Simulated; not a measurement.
# Second-order optical response of Zn2SeS (model structure)

Aim: the second-order susceptibility of Zn2SeS (model structure), which has no centre of inversion. The structure is a model built here, which may or may not match a known phase.

Program: an electronic-structure code. Level of theory: DFT, PBE, plane-wave PAW, default files, scalar-relativistic, independent-particle optical response without local fields. Results are calculated unless marked as measured.

This is a report of a sequence of runs, with most program output left out.

### Step 1. Set-up

The cell holds 4 atoms: 1 Se, 2 Zn and 1 S. Cell: a = 3.993 Å, b = 3.993 Å, c = 29.613 Å, α = 90.0°, β = 90.0°, γ = 90.0°. The Se of the upper face replaced by S in a single layer of ZnSe. Vacuum lies along c. The height across the vacuum is the one that the program set for its solve, not the one typed.

### Step 2. Relaxation

Spectra hang on bond lengths, so the cell is first brought to its minimum.

This step: DFT, PBE, plane-wave PAW, default files, scalar-relativistic, relaxation.

File input.yaml:

```yaml
crystal:
  lattice:
    - [3.99312767, 0.0, 0.0]
    - [0.0, 3.99312767, 0.0]
    - [0.0, 0.0, 18.9900116]
  atoms:
    - { symbol: Se, position: [0.0, 0.0, 0.42346997] }
    - { symbol: Zn, position: [0.0, 0.5, 0.5] }
    - { symbol: Zn, position: [0.5, 0.0, 0.5] }
    - { symbol: S, position: [0.5, 0.5, 0.57653003] }
  periodic: [true, true, false]
kpoints:
  mp_grid: { grid: [7, 7, 1] }
scf:
  occupations: { method: fermi_dirac, width: 0.05 }
hamiltonian:
  xc: pbe
  pseudopotentials: { kind: paw }
output:
  forces: true
  stress: true
relax:
  f_tol: 0.02
  max_steps: 50
  cell: {}
```

Run with:

```sh
$ dft run input.yaml --threads 4 --pin off --max-ram 8192MiB --backend cpu --events-out ev --progress --plain --runs-dir out
```

Run time: 11 s. Hardware: 4 threads of Intel Xeon Platinum 8488C (Sapphire Rapids), shared host; peak memory 0.84 GiB; 42 s of CPU time.

With the open boundary the program solves in a cell lengthened to 29.6 Å along the normal; volumes below are of that cell.

Step by step:

```
step  energy less that of the first step (eV)  largest force component (eV/Å)  volume (Å³)
   1                                   0.0000                          0.8055       472.18
   2                                  -0.0691                          0.1953       479.30
   3                                  -0.0740                          0.0117       483.36
   4                                  -0.0741                          0.0194       484.69
  5*                                  -0.0750                          0.0198       484.69
```

Relaxation steps marked * repeat the geometry before them on a plane-wave basis chosen anew for their cell, so energy and pressure can jump there.

The run keeps the 8 symmetry operations that it works with, so distortions that break them were not tested.

```
cell as run  before  after  change
      a (Å)   3.993  4.046  +1.3 %
      b (Å)   3.993  4.046  +1.3 %
```

The atoms that moved most (Å, along periodic axes as changes of fractional coordinates times the final cell, across vacuum about the mean position):

```
atom     dx     dy      dz  length
  S4  0.000  0.000  -0.077   0.077
 Zn2  0.000  0.000   0.044   0.044
 Zn3  0.000  0.000   0.044   0.044
 Se1  0.000  0.000  -0.011   0.011
```

Final coordinates:

```xyz
4
Lattice="4.0457 0.0000 0.0000 0.0000 4.0457 0.0000 0.0000 0.0000 29.6132" Properties=species:S:1:pos:R:3
Se    0.0000    0.0000    8.0311
Zn    0.0000    2.0228    9.5388
Zn    2.0228    0.0000    9.5388
S     2.0228    2.0228   10.8714
```

The relaxation ends with a largest force component of 0.020 eV/Å.

### Step 3. Ground state and bands

The self-consistent density comes first; it also tells whether there is a gap, which decides the occupations and the need for a Drude term.

This step: DFT, PBE, plane-wave PAW, default files, scalar-relativistic, ground state.

File input.yaml:

```yaml
crystal:
  lattice:
    - [4.0456670151, 0.0, 0.0]
    - [0.0, 4.0456670151, 0.0]
    - [0.0, 0.0, 29.6132246298]
  atoms:
    - { symbol: Se, position: [0.0, 0.0, 0.2711989188] }
    - { symbol: Zn, position: [0.0, 0.5, 0.3221115148] }
    - { symbol: Zn, position: [0.5, 0.0, 0.3221115148] }
    - { symbol: S, position: [0.5, 0.5, 0.3671139347] }
  periodic: [true, true, false]
kpoints:
  mp_grid: { grid: [7, 7, 1] }
  band_path:
    path: [[0.5, 0.5, 0.0], [0.0, 0.0, 0.0], [0.0, 0.5, 0.0], [0.5, 0.5, 0.0]]
    npoints: 20
scf:
  occupations: { method: fermi_dirac, width: 0.05 }
  n_extra_bands: 8
hamiltonian:
  xc: pbe
  pseudopotentials: { kind: paw }
output:
  forces: true
  stress: true
  populations: true
  write_bands: true
  write_density: true
  write_potential: true
  elf: true
  volumetric_format: npy
```

Elapsed: 9.9 s, on 4 threads; peak memory 1.1 GiB; 38 s of CPU time.

Read-outs, printed or worked out from the files:

- free energy: -13011.4515 eV
- Fermi energy: -5.012 eV
- gap by band count: 2.421 eV
- electrons: 46
- symmetry operations: 8
- gap on the k-mesh: 2.421 eV
- gap on the path: 2.421 eV
- least direct gap on the path: 2.421 eV

There is a gap, 2.42 eV on the path. The cell is left with forces up to 0.02 eV/Å after its relaxation.

### Step 4. Spectrum

With the density converged, the vertical transitions are summed over the zone.

This step: DFT, PBE, plane-wave PAW, default files, scalar-relativistic, independent-particle optical response without local fields.

input.yaml, the sections that differ from step 3:

```yaml
kpoints:
  mp_grid: { grid: [7, 7, 1] }
scf:
  occupations: { method: fixed }
output:
  optics:
    e_range: [0, 20]
    de: 0.05
    sigma: 0.15
    nscf_kmesh: { grid: [12, 12, 1] }
    bands: { spectra_wanted_up_to: 20 }
# crystal, hamiltonian: as in step 3
```

Run time: 85 s. Hardware: 4 threads; peak memory 2.4 GiB; 5.5 min of CPU time.

Read-outs, printed or worked out from the files:

* static polarisability along x: 2.571 Å
* onset (0.5 % absorbance, or the direct gap if higher): 2.713 eV
* strongest absorbance peak: 6.119 eV
* peak absorbance: 20.81 %
* least direct gap on the mesh: 2.421 eV
* bands summed: 150
* spectra valid up to: 27.40 eV
* program's estimate of the k-sum error in Im epsilon: 0.11 %
* electrons in the f-sum: 18.58

The absorbance of the free sheet, E ∥ x or y has structure finer than the step of the table below, so its rows give means over 0.5 eV, whole bins alone (the curve runs from 0 to 20 eV). Peaks (eV: height): 4.75: 14.7, 6.10: 20.8, 7.00: 18.8.

The absorbance of the free sheet, E ∥ x or y by photon energy; means over each step:

```
photon energy (eV)  absorbance of the free sheet, E ∥ x or y (%)
               2.0                                        5.3e-4
               2.5                                         0.152
               3.0                                          1.93
               3.5                                          3.41
               4.0                                          8.09
               4.5                                          12.1
               5.0                                          10.8
               5.5                                          7.76
               6.0                                          17.7
               6.5                                          17.1
               7.0                                          17.2
               7.5                                          11.8
               8.0                                          8.97
               8.5                                          8.59
               9.0                                          6.15
               9.5                                          4.73
              10.0                                          4.42
              10.5                                          3.62
              11.0                                          3.32
              11.5                                          3.07
              12.0                                          2.93
              12.5                                          3.76
              13.0                                          2.98
              13.5                                          2.34
              14.0                                          2.20
              14.5                                          2.11
              15.0                                          2.28
              15.5                                          2.21
              16.0                                          2.48
              16.5                                          2.42
              17.0                                          1.87
              17.5                                          1.99
              18.0                                          1.98
              18.5                                          1.95
              19.0                                          1.86
              19.5                                          1.74
```

### Step 5. Second-order susceptibility

Perturbation theory gives the static χ(2) as a third derivative of the energy, with local fields and without empty bands; it vanishes with a centre of inversion.

This step: DFT, PBE, plane-wave PAW, default files, scalar-relativistic, static second-order response by perturbation theory.

input.yaml, as its differences from that of step 4:

```diff
@@ -18,8 +18,3 @@
   pseudopotentials: { kind: paw }
-output:
-  optics:
-    e_range: [0, 20]
-    de: 0.05
-    sigma: 0.15
-    nscf_kmesh: { grid: [12, 12, 1] }
-    bands: { spectra_wanted_up_to: 20 }
+dielectric:
+  raman: true
```

It took 3.2 min on 4 threads; peak memory 2.3 GiB; 11 min of CPU time.

This step gave:

| Item | Value |
| --- | --- |
| largest chi(2) component at low energy | 0.2927 nm pm/V |

Static second-order susceptibility; symmetry ties some of these components together, cell value times cell height. Chi2, by row:

```
component  χ(2) (nm·pm/V)
      xxz            0.29
      yyz            0.29
      zzz             0.1
```

### Step 6. What came out

```json
{
 "gap on the path": "2.42 eV",
 "least direct gap on the path": "2.42 eV",
 "static polarisability along x": "2.57 Å",
 "onset (0.5 % absorbance, or the direct gap if higher)": "2.71 eV",
 "strongest absorbance peak": "6.12 eV",
 "peak absorbance": "20.8 %",
 "largest chi(2) component at low energy (second-order susceptibility)": "0.293 nm pm/V"
}
```

What this shows: The largest component at low energy is 0.293 nm pm/V. In the base spectrum excitons and phonon-assisted transitions are missing, and so are local fields; PBE gaps are as a rule too small, which pulls the onset down and the polarisability up. In the base run ε includes the program's bounded estimate of what the bands above those summed add. In the base run the cell is 29.6 Å high, and the in-plane polarisability is (ε − 1) times that height over 4π; a run in another cell uses its own height.

[Logs are printed without paths, hosts, clocks, repeated set-up lines and the standing remarks that a program may print on its own settings, such as how far it seeks lower states.]

[Hosts, paths, dates, database ids (printed as entryN), source tags and the programs' standing remarks are cut or masked in the printed files.]
